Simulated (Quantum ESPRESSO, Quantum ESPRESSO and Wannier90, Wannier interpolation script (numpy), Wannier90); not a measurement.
# FePt: anomalous Hall and Nernst conductivities from Wannier functions

Aim: the intrinsic anomalous Hall and Nernst conductivities of FePt, and how far they are converged.

Main program and level: Quantum ESPRESSO and Wannier90; PBE, plane waves, spinors with spin–orbit coupling; Wannier interpolation.

**What experiment says.** Anomalous Hall conductivity: 1267 S/cm in size; the part that does not scale with the conductivity (intrinsic and side jump) in epitaxial L1₀ films, from K. M. Seemann et al., arXiv:0811.1258 (2008).

## 1. The structure

The structure is tetragonal, space group P4/mmm (No. 123). Conventional cell: a = 2.724 Å, b = 2.724 Å, c = 3.720 Å, α = 90.00°, β = 90.00°, γ = 90.00°. Nearest to Fe lie 8 Pt at 2.68 Å and 4 Fe at 2.72 Å. Nearest to Pt lie 8 Fe at 2.68 Å and 4 Pt at 2.72 Å. Farther neighbours are not listed.

The cell is taken from the Crystallography Open Database. 

## 2. The state with spin–orbit coupling

Anomalous and spin Hall currents need spin–orbit coupling here, so the states are spinors from the start. The run fixes the density and the energy scale for the windows of the Wannier step. With the coupling on, the direction of the moments lowers the symmetry and decides which components may be finite.

Starting order: parallel moments, majority spin along (0.00, 0.00, 1.00).

Contents of scf.in:

```
&control
  calculation = 'scf', prefix = 'w', outdir = './tmp', pseudo_dir = './pseudo'
/
&system
  ibrav = 0, nat = 2, ntyp = 2
  ecutwfc = 77
  occupations = 'smearing', smearing = 'fd', degauss = 0.003675
  nbnd = 55
  noncolin = .true., lspinorb = .true.
  starting_magnetization(1) = 0.262, angle1(1) = 0.0000, angle2(1) = 0.0000
/
&electrons
  conv_thr = 1e-09, mixing_beta = 0.4, mixing_mode = 'plain', electron_maxstep = 100
/
CELL_PARAMETERS angstrom
 2.72350000 0.00000000 0.00000000
 0.00000000 2.72350000 0.00000000
 0.00000000 0.00000000 3.72000000
ATOMIC_SPECIES
 Fe 1.0 Fe.upf
 Pt 1.0 Pt.upf
ATOMIC_POSITIONS crystal
 Fe 0.00000000 0.00000000 0.00000000
 Pt 0.50000000 0.50000000 0.50000000
K_POINTS automatic
 8 8 6 0 0 0
```

Run with:

```sh
OMP_NUM_THREADS=1 mpirun -n 4 pw.x -nk 4 -in scf.in > scf.out
```

The log of the run:

```text
[excerpt: banner, timings and solver notes left out]
Program PWSCF v.7.5 starts
     bravais-lattice index     =            0
     lattice parameter (alat)  =       5.1467  a.u.
     unit-cell volume          =     186.2063 (a.u.)^3
     number of atoms/cell      =            2
     number of atomic types    =            2
     number of electrons       =        34.00
     number of Kohn-Sham states=           55
     kinetic-energy cutoff     =      77.0000  Ry
     charge density cutoff     =     308.0000  Ry
     scf convergence threshold =      1.0E-09
     mixing beta               =       0.4000
     number of iterations used =            8  plain     mixing
     Exchange-correlation= PBE
                           (   1   4   3   4   0   0   0)
     Noncollinear calculation with spin-orbit
     celldm(1)=   5.146669  celldm(2)=   0.000000  celldm(3)=   0.000000
     celldm(4)=   0.000000  celldm(5)=   0.000000  celldm(6)=   0.000000
     crystal axes: (cart. coord. in units of alat)
               a(1) = (   1.000000   0.000000   0.000000 )
               a(2) = (   0.000000   1.000000   0.000000 )
               a(3) = (   0.000000   0.000000   1.365889 )
     reciprocal axes: (cart. coord. in units 2 pi/alat)
               b(1) = (  1.000000  0.000000  0.000000 )
               b(2) = (  0.000000  1.000000  0.000000 )
               b(3) = (  0.000000  0.000000  0.732124 )
     PseudoPot. # 1 for Fe read from file:
     ./pseudo/Fe.upf
     Pseudo is Norm-conserving + core correction, Zval = 16.0
     Generated using ONCVPSP code by D. R. Hamann
     PseudoPot. # 2 for Pt read from file:
     ./pseudo/Pt.upf
     Pseudo is Norm-conserving + core correction, Zval = 18.0
     Generated using ONCVPSP code by D. R. Hamann
     atomic species   valence    mass     pseudopotential
     Fe               16.00     1.00000     Fe( 1.00)
     Pt               18.00     1.00000     Pt( 1.00)
     16 Sym. Ops., with inversion, found
   Cartesian axes
     site n.     atom                  positions (alat units)
         1        Fe     tau(   1) = (   0.0000000   0.0000000   0.0000000  )
         2        Pt     tau(   2) = (   0.5000000   0.5000000   0.6829447  )
     number of k points=    60  Fermi-Dirac smearing, width (Ry)=  0.0037
                       cart. coord. in units 2pi/alat
        k(    1) = (   0.0000000   0.0000000   0.0000000), wk =   0.0026042
        k(    2) = (   0.0000000   0.0000000   0.1220206), wk =   0.0052083
[... cut ...]
    18.8754  18.9508  19.1777  19.4679  19.8780  20.6588  20.9940  21.3686
    21.6267  21.7198  22.3679  22.5790  23.1033  23.9625  24.0738  24.7065
    28.2918  29.1547  29.7077  30.6600  31.5548  31.7413  32.2957  32.7572
    32.8992  32.9886  33.3239  33.3795  41.9822  42.2885  42.3955
          k =-0.5000-0.5000 0.2440 (  2116 PWs)   bands (ev):
   -77.7951 -77.5404 -68.1345 -64.8849 -43.0602 -42.9621 -34.9035 -34.5948
   -33.7523 -31.2712 -30.7951 -30.4134 -28.3618 -28.0839 -28.0485 -27.9732
    14.2721  14.5149  15.1934  15.5359  15.6085  15.9808  16.1064  17.3906
    17.6186  17.8351  18.4810  19.3200  19.4634  19.6892  19.9609  20.6431
    21.2906  21.6173  21.9308  22.5803  25.1681  26.0562  26.2212  26.9428
    28.4211  28.7052  29.1322  29.7631  30.2233  30.2824  31.0693  31.0711
    31.2433  31.4507  32.8022  33.3021  43.1059  43.3207  43.4203
          k =-0.5000-0.5000-0.3661 (  2128 PWs)   bands (ev):
   -77.7951 -77.5404 -68.1346 -64.8850 -43.0603 -42.9622 -34.9030 -34.5957
   -33.7523 -31.2701 -30.7962 -30.4130 -28.3625 -28.0863 -28.0500 -27.9752
    14.5075  14.6715  15.5187  15.7019  16.0343  16.2084  16.3865  16.9274
    17.0813  18.1918  18.7848  19.0069  19.2048  19.2685  19.4805  19.5537
    21.2834  21.6165  21.6888  22.5802  26.5412  27.3009  28.1839  28.3441
    28.9335  28.9673  29.0448  29.2209  29.2710  29.4108  29.4550  29.6049
    29.6607  30.2983  32.9296  33.3941  43.9002  44.0381  44.1707
     the Fermi energy is    20.6895 ev
!    total energy              =    -512.30973995 Ry
     estimated scf accuracy    <          4.1E-10 Ry
     smearing contrib. (-TS)   =      -0.00076426 Ry
     internal energy E=F+TS    =    -512.30897569 Ry
     The total energy is F=E-TS. E is the sum of the following terms:
     one-electron contribution =    -162.73999665 Ry
     hartree contribution      =     102.71922787 Ry
     xc contribution           =     -83.31219120 Ry
     ewald contribution        =    -368.97601571 Ry
     total magnetization       =     0.00     0.00     3.36 Bohr mag/cell
     absolute magnetization    =     3.54 Bohr mag/cell
     convergence has been achieved in  12 iterations
     XML data file, charge density, pseudopotentials, collected wavefunctions
     Called by init_run:
     Called by electrons:
     Called by c_bands:
     Called by *egterg:
     Called by h_psi:
                                        0.00s GPU  (     675 calls)
     General routines
     Parallel routines
=------------------------------------------------------------------------------=
   JOB DONE.
=------------------------------------------------------------------------------=
=------------------------------------------------------------------------------=
   JOB DONE.
=------------------------------------------------------------------------------=
```

It took 52 s on 4 MPI ranks of Intel Xeon Platinum 8488C (Sapphire Rapids), shared host; 3.5 min of CPU time.

Read from the output:

```yaml
fermi_energy: 20.69 eV
magnetization: 0, 0, 3.36 μB
absolute_magnetization: 3.54 μB
```

Spin moment in the sphere by atom:

```csv
atom,x (μB),y (μB),z (μB),size
Fe1,0.00,0.00,3.03,3.03
Pt2,0.00,0.00,0.40,0.40
```

The run ends ferromagnetic, in the typed pattern.

## 3. Reference path

A path that lies mostly off the mesh serves as the test of the interpolation.

Contents of bands.in:

```
&control
  calculation = 'bands', prefix = 'w', outdir = './tmp', pseudo_dir = './pseudo', verbosity = 'low'
/
&system
  ibrav = 0, nat = 2, ntyp = 2
  ecutwfc = 77
  occupations = 'smearing', smearing = 'fd', degauss = 0.003675
  nbnd = 55
  noncolin = .true., lspinorb = .true.
  starting_magnetization(1) = 0.262, angle1(1) = 0.0000, angle2(1) = 0.0000
/
&electrons
  conv_thr = 1e-09, mixing_beta = 0.4, mixing_mode = 'plain', electron_maxstep = 100, diago_full_acc = .true.
/
CELL_PARAMETERS angstrom
 2.72350000 0.00000000 0.00000000
 0.00000000 2.72350000 0.00000000
 0.00000000 0.00000000 3.72000000
ATOMIC_SPECIES
 Fe 1.0 Fe.upf
 Pt 1.0 Pt.upf
ATOMIC_POSITIONS crystal
 Fe 0.00000000 0.00000000 0.00000000
 Pt 0.50000000 0.50000000 0.50000000
K_POINTS crystal_b
6
 0.00000000 0.00000000 0.00000000 10
 0.00000000 0.50000000 0.00000000 10
 0.50000000 0.50000000 0.00000000 10
 0.00000000 0.00000000 0.00000000 10
 0.00000000 0.00000000 0.50000000 10
 0.00000000 0.50000000 0.50000000 10
```

Run with:

```sh
OMP_NUM_THREADS=1 mpirun -n 4 pw.x -nk 4 -in bands.in > bands.out
```

The log of the run:

```text
[excerpt: banner, timings and solver notes left out]
[banner, memory and clock lines left out]
     bravais-lattice index     =            0
     lattice parameter (alat)  =       5.1467  a.u.
     unit-cell volume          =     186.2063 (a.u.)^3
     number of atoms/cell      =            2
     number of atomic types    =            2
     number of electrons       =        34.00
     number of Kohn-Sham states=           55
     kinetic-energy cutoff     =      77.0000  Ry
     charge density cutoff     =     308.0000  Ry
     Exchange-correlation= PBE
[...]
-77.8095 -77.5548 -68.1434 -64.8948 -43.0185 -42.9221 -34.8684 -34.6043
   -33.7082 -31.2322 -30.8103 -30.3632 -28.2370 -28.1100 -27.8866 -27.8083
    14.0518  14.0728  14.4462  14.6257  16.6913  16.9521  17.1041  17.4541
    17.7525  17.9698  18.5511  19.3461  19.6697  19.6853  19.6963  20.1957
    20.2455  20.4829  20.4889  20.5021  21.6778  22.3853  22.4355  22.4905
    25.3924  26.4631  27.5313  28.4531  36.6031  36.6963  36.8747  37.0372
    39.1333  39.7567  39.9193  40.2444  41.9898  41.9914  43.5479
     XML data file, pseudopotentials, collected wavefunctions
                                        0.00s GPU  (     512 calls)
                                        0.00s GPU  (     512 calls)
```

Wall time 30 s (4 MPI ranks).

## 4. Non-self-consistent run

This interface needs every point of a uniform mesh, without symmetry, and many empty states for the outer window.

Contents of nscf.in:

```
&control
  calculation = 'nscf', prefix = 'w', outdir = './tmp', pseudo_dir = './pseudo', verbosity = 'low'
/
&system
  ibrav = 0, nat = 2, ntyp = 2
  ecutwfc = 77
  occupations = 'smearing', smearing = 'fd', degauss = 0.003675
  nbnd = 90
  noncolin = .true., lspinorb = .true.
  starting_magnetization(1) = 0.262, angle1(1) = 0.0000, angle2(1) = 0.0000
  nosym = .true., noinv = .true.
/
&electrons
  conv_thr = 1e-09, mixing_beta = 0.4, mixing_mode = 'plain', electron_maxstep = 100, diago_full_acc = .true.
/
CELL_PARAMETERS angstrom
 2.72350000 0.00000000 0.00000000
 0.00000000 2.72350000 0.00000000
 0.00000000 0.00000000 3.72000000
ATOMIC_SPECIES
 Fe 1.0 Fe.upf
 Pt 1.0 Pt.upf
ATOMIC_POSITIONS crystal
 Fe 0.00000000 0.00000000 0.00000000
 Pt 0.50000000 0.50000000 0.50000000
K_POINTS crystal
100
 0.0000000000 0.0000000000 0.0000000000 0.01000000
 0.0000000000 0.0000000000 0.2500000000 0.01000000
 0.0000000000 0.0000000000 0.5000000000 0.01000000
 ... (the rest of the uniform mesh)
```

Run with:

```sh
OMP_NUM_THREADS=1 mpirun -n 4 pw.x -nk 4 -in nscf.in > nscf.out
```

The log of the run:

```text
[excerpt: banner, timings and solver notes left out]
[banner, memory and clock lines left out]
     bravais-lattice index     =            0
     lattice parameter (alat)  =       5.1467  a.u.
     unit-cell volume          =     186.2063 (a.u.)^3
     number of atoms/cell      =            2
     number of atomic types    =            2
     number of electrons       =        34.00
     number of Kohn-Sham states=           90
     kinetic-energy cutoff     =      77.0000  Ry
     charge density cutoff     =     308.0000  Ry
[...]
new r_m :   0.4055 (alat units)  2.0870 (a.u.) for type    2
     The potential is recalculated from file :
     ./tmp/w.save/charge-density
     Starting wfcs are   40 randomized atomic wfcs +   50 random wfcs
     Band Structure Calculation
     End of band structure calculation
     Number of k-points >= 100: set verbosity='high' to print the bands.
     the Fermi energy is    20.7068 ev
     (compare with:    20.6895 eV, computed in scf)
     XML data file, pseudopotentials, collected wavefunctions
                                        0.00s GPU  (     868 calls)
                                        0.00s GPU  (     868 calls)
```

Elapsed: 96 s, on 4 MPI ranks; 6.3 min of CPU time.

## 5. Overlaps, projections and spin matrices

Overlaps between neighbouring points give spreads and the position operator; the spin matrices serve the spin current.

Contents of pw2wan.in:

```
&inputpp
  outdir = './tmp', prefix = 'w', seedname = 'w'
  write_mmn = .true., write_amn = .true., write_spn = .true., spn_formatted = .true.
/
```

Run with:

```sh
OMP_NUM_THREADS=1 mpirun -n 4 pw2wannier90.x -in pw2wan.in > pw2wannier90.out
```

The log of the run:

```text
[excerpt: banner, timings and solver notes left out]
[banner, memory and clock lines left out]
     Reading nscf_save data
     ./tmp/w.save/
     IMPORTANT: XC functional enforced from input :
     Exchange-correlation= PBE
                           (   1   4   3   4   0   0   0)
     Any further DFT definition will be discarded
     Please, verify this is what you really want
     Reading collected, re-writing distributed wavefunctions
      Spin CASE ( non-collinear )
  Wannier mode is: standalone
  -----------------
  *** Reading nnkp
  -----------------
[...]
0.000000    0.000000    0.000000  1  1  1    1.000000
[... cut ...]
  *** Compute  A projections
  Number of local k points =      100
  AMN calculated
  ---------------
  *** Compute  M
  ---------------
  Number of local k points =      100
  MMN calculated
  ------------------
  *** Compute  Spin
  ------------------
  Number of local k points =      100
  SPIN calculated
  *** Orbital terms are not computed
  *** SHC terms are not computed
  ----------------
  *** Write bands
  ----------------
  *** Plot info is not printed
  *** Parity info is not printed
  ------------
  *** Stop pp
  ------------
     Internal routines:
     Internal routines:
```

The job ended after 25 s (4 MPI ranks; 99 s of CPU time).

## 6. Wannier90

The subspace is chosen for smoothness across the zone with the frozen states kept; with no localisation steps the functions are the projections of the trial orbitals on that subspace.

Contents of w.win:

```
num_wann = 36
num_bands = 74
exclude_bands = 1-16
dis_win_max = 65.37
dis_froz_max = 23.69
dis_num_iter = 100
dis_conv_tol = 1e-7
dis_mix_ratio = 0.8
num_iter = 0
conv_tol = 1e-6
conv_window = 4
num_print_cycles = 50
guiding_centres = true
spinors = true
spn_formatted = true
write_u_matrices = true
begin projections
f=0.000000,0.000000,0.000000:s;p;d
f=0.500000,0.500000,0.500000:s;p;d
end projections
begin unit_cell_cart
ang
 2.72350000 0.00000000 0.00000000
 0.00000000 2.72350000 0.00000000
 0.00000000 0.00000000 3.72000000
end unit_cell_cart
begin atoms_frac
Fe 0.00000000 0.00000000 0.00000000
Pt 0.50000000 0.50000000 0.50000000
end atoms_frac
mp_grid = 5 5 4
begin kpoints
 0.0000000000 0.0000000000 0.0000000000
 0.0000000000 0.0000000000 0.2500000000
 0.0000000000 0.0000000000 0.5000000000
 ... (the rest of the uniform mesh)
end kpoints
```

Run with:

```sh
OMP_NUM_THREADS=1 mpirun -n 4 wannier90.x w > wannier90.out
```

The log of the run:

```text
[excerpt: banners, tables of k-points and intermediate centres left out]
                                    SYSTEM
                                    ------
                              Lattice Vectors (Ang)
                    a_1     2.723500   0.000000   0.000000
                    a_2     0.000000   2.723500   0.000000
                    a_3     0.000000   0.000000   3.720000
                   Unit Cell Volume:      27.59292  (Ang^3)
                        Reciprocal-Space Vectors (Ang^-1)
                    b_1     2.307026   0.000000   0.000000
                    b_2     0.000000   2.307026   0.000000
                    b_3     0.000000   0.000000   1.689028
 *----------------------------------------------------------------------------*
 |   Site       Fractional Coordinate          Cartesian Coordinate (Ang)     |
 +----------------------------------------------------------------------------+
 | fe   1   0.00000   0.00000   0.00000   |    0.00000   0.00000   0.00000    |
 | pt   1   0.50000   0.50000   0.50000   |    1.36175   1.36175   1.86000    |
 *----------------------------------------------------------------------------*
                                ------------
                                K-POINT GRID
                                ------------
             Grid size =  5 x  5 x  4      Total points =  100
 *---------------------------------- MAIN ------------------------------------*
 |  Number of Wannier Functions               :                36             |
 |  Number of Objective Wannier Functions     :                36             |
 |  Number of input Bloch states              :                74             |
[... cut ...]
  WF centre and spread    4  ( -0.000000, -0.000000,  0.000000 )     1.71154016
  WF centre and spread    5  (  0.000000, -0.000000,  0.000000 )     1.59801098
  WF centre and spread    6  ( -0.000000, -0.000000, -0.000000 )     1.66139569
  WF centre and spread    7  ( -0.000000, -0.000000, -0.000000 )     1.59801098
  WF centre and spread    8  ( -0.000000,  0.000000,  0.000000 )     1.66139569
  WF centre and spread    9  (  0.000000, -0.000000,  0.000000 )     0.52376402
  WF centre and spread   10  (  0.000000,  0.000000,  0.000000 )     0.59218938
  WF centre and spread   11  (  0.000000, -0.000000, -0.000000 )     0.53709703
  WF centre and spread   12  ( -0.000000,  0.000000,  0.000000 )     0.57707056
  WF centre and spread   13  ( -0.000000,  0.000000,  0.000000 )     0.53709703
  WF centre and spread   14  ( -0.000000, -0.000000,  0.000000 )     0.57707056
  WF centre and spread   15  (  0.000000,  0.000000,  0.000000 )     0.52264775
  WF centre and spread   16  ( -0.000000,  0.000000,  0.000000 )     0.57450961
  WF centre and spread   17  (  0.000000, -0.000000,  0.000000 )     0.54287943
  WF centre and spread   18  ( -0.000000, -0.000000, -0.000000 )     0.59164309
  WF centre and spread   19  (  1.361750,  1.361750,  1.860000 )     1.92794980
  WF centre and spread   20  (  1.361750,  1.361750,  1.860000 )     1.90490812
  WF centre and spread   21  (  1.361750,  1.361750,  1.860000 )     2.06657360
  WF centre and spread   22  (  1.361750,  1.361750,  1.860000 )     2.05958068
  WF centre and spread   23  (  1.361750,  1.361750,  1.860000 )     1.97785977
  WF centre and spread   24  (  1.361750,  1.361750,  1.860000 )     1.97760451
  WF centre and spread   25  (  1.361750,  1.361750,  1.860000 )     1.97785977
  WF centre and spread   26  (  1.361750,  1.361750,  1.860000 )     1.97760451
  WF centre and spread   27  (  1.361750,  1.361750,  1.860000 )     0.84138976
  WF centre and spread   28  (  1.361750,  1.361750,  1.860000 )     0.84412165
  WF centre and spread   29  (  1.361750,  1.361750,  1.860000 )     0.83582155
  WF centre and spread   30  (  1.361750,  1.361750,  1.860000 )     0.83084388
  WF centre and spread   31  (  1.361750,  1.361750,  1.860000 )     0.83582155
  WF centre and spread   32  (  1.361750,  1.361750,  1.860000 )     0.83084388
  WF centre and spread   33  (  1.361750,  1.361750,  1.860000 )     0.80176417
  WF centre and spread   34  (  1.361750,  1.361750,  1.860000 )     0.80518654
  WF centre and spread   35  (  1.361750,  1.361750,  1.860000 )     0.85431523
  WF centre and spread   36  (  1.361750,  1.361750,  1.860000 )     0.85481220
  Sum of centres and spreads ( 24.511500, 24.511500, 33.480000 )    42.84973701
         Spreads (Ang^2)       Omega I      =    24.156963227
        ================       Omega D      =     0.000497309
                               Omega OD     =    18.692276471
    Final Spread (Ang^2)       Omega Total  =    42.849737007
 Writing checkpoint file w.chk... done
 *---------------------------------------------------------------------------*
 |                               PLOTTING                                    |
 *---------------------------------------------------------------------------*
 *===========================================================================*
 *===========================================================================*
 All done: wannier90 exiting
```

This step gave:

| Quantity | Value |
| --- | --- |
| gauge-invariant spread | 24.16 Å² |
| diagonal spread | 4.97e-4 Å² |
| off-diagonal spread | 18.69 Å² |
| total spread | 42.85 Å² |

(Part 1 of 3 ends here.)

[Logs and program files are shortened in this print: banners, set-up blocks, solver, clock and traceback lines can be left out without a mark of their own.]

[Logs are printed without paths, hosts, clocks, repeated set-up lines and the standing remarks that a program may print on its own settings, such as how far it seeks lower states.]

[Hosts, paths, dates, database ids (printed as entryN), source tags and the programs' standing remarks are cut or masked in the printed files.]

[Where a cell is said to come from a database of computed structures, the database is the Materials Project.]

[Lattice constants of own cells that a recipe calls measured were typed without a cited source.]
